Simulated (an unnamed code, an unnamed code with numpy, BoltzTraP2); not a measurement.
# Cs3Bi: electron mobility, Hellwarth polaron against temperature, fitted and tested on a withheld row

System: Cs3Bi, 3 Cs and 1 Bi in the cell, space group Fm-3m. Cell as run: a = 6.494, b = 6.494, c = 6.494 Å, angles 60.0, 60.0, 60.0°, 4 atoms. From the study “What limits the mobility in Cs3Bi”.

Method: DFT PBEsol, scalar-relativistic, plane waves, PAW (unnamed code). Settings shared by all rows: cutoff 420 eV. The relaxation-time mobilities include in-scattering, computed again from the inputs after a first pass without it. The continuum model cannot tell whether a carrier traps itself on a few atoms, as holes do in many halides and oxides. Two models stand side by side: the polaron model dresses the carrier and counts polar modes alone, while the relaxation-time model keeps the bare mass and adds acoustic and impurity scattering, so their mobilities need not agree. Hellwarth's formula also reads low where kT is well under the phonon energy, by about 3kT/2ħω. These are closed-form models on parabolic, isotropic bands, good for trends.

Models at n = N_ionised = 1e16 cm^-3; no intervalley or optical deformation scattering.

Results; the value marked ? is withheld:

| temperature (K) | electron mobility, Hellwarth polaron (cm²/Vs) |
| --- | --- |
| 100 | 795 |
| 150 | 612 |
| 200 | 521 |
| 300 | 423 |
| 400 | 367 |
| 500 | ? |
| 700 | 280 |

Q: Choose a law, fit it, and give the withheld electron mobility, Hellwarth polaron (temperature = 500 K).

**Law.** Phonon-limited mobilities often follow a power of the temperature over a limited range, a straight line of ln μ against ln T. Only rows from 200 K up are used. In symbols, ln μ = c0 + c1 ln T, with electron mobility, Hellwarth polaron in cm²/Vs.

**Fit.** Least squares on 4 rows: the means are 5.88617 for ln T and 5.96085 for ln μ; the sums about the means are Sxx = 0.832076 and Sxy = -0.411817. So c1 = Sxy/Sxx = -0.49493 and c0 = 5.96085 − c1 × 5.88617 = 8.8741.

| temperature (K) | ln T | ln μ | computed | fit | computed − fit |
| --- | --- | --- | --- | --- | --- |
| 200 | 5.2983 | 6.2558 | 521 | 519.0 | 2.0 |
| 300 | 5.7038 | 6.0474 | 423 | 424.6 | -1.6 |
| 400 | 5.9915 | 5.9054 | 367 | 368.2 | -1.2 |
| 700 | 6.5511 | 5.6348 | 280 | 279.2 | 0.8 |

The exponent is c1 = -0.495, so μ goes as T^-0.49 over this range.

**Prediction.** At temperature = 500 K, ln T = 6.2146, the fit gives ln μ = 5.7983, so the law predicts 329.7 cm²/Vs. The computed value is 329 cm²/Vs, within one unit of its last digit of the prediction. The row lies between fitted rows, so this is an interpolation.

Wall times in the study that this comes from, which may hold more runs than are used here (PBEsol, Cs3Bi, 4 atoms), all on 2 threads of Arm Neoverse V2, shared host:

| program | run | k-mesh | cutoff | dense mesh | runs | wall time |
| --- | --- | --- | --- | --- | --- | --- |
| unnamed code | SCF | 4×4×4 | 420 eV | – | 1 | 1.8 s |
| unnamed code | cell relaxation | 8×8×8 | 420 eV | – | 2 | 8.9 to 20 s each |
| unnamed code | SCF, dense-mesh levels and bands, from a saved state | 8×8×8 | 420 eV | 12×12×12 | 1 | 13 s |
| unnamed code | SCF and states at listed k-points, from a saved state | 8×8×8 | 420 eV | – | 1 | 21 s |
| BoltzTraP2 | BoltzTraP2 interpolation and integration | – | – | 12×12×12 | 1 | 3.3 s |
| unnamed code | SCF and states at listed k-points | 6×6×6 | 420 eV | – | 4 | 3.6 to 5.9 s each |
| unnamed code | relaxation of atoms and states at listed k-points | 6×6×6 | 420 eV | – | 2 | 9.8 to 14 s each |
| unnamed code | DFPT phonons | 8×8×8 | 420 eV | – | 1 | 3.8 min |

[Hosts, paths, dates, database ids (printed as entryN), source tags and the programs' standing remarks are cut or masked in the printed files.]
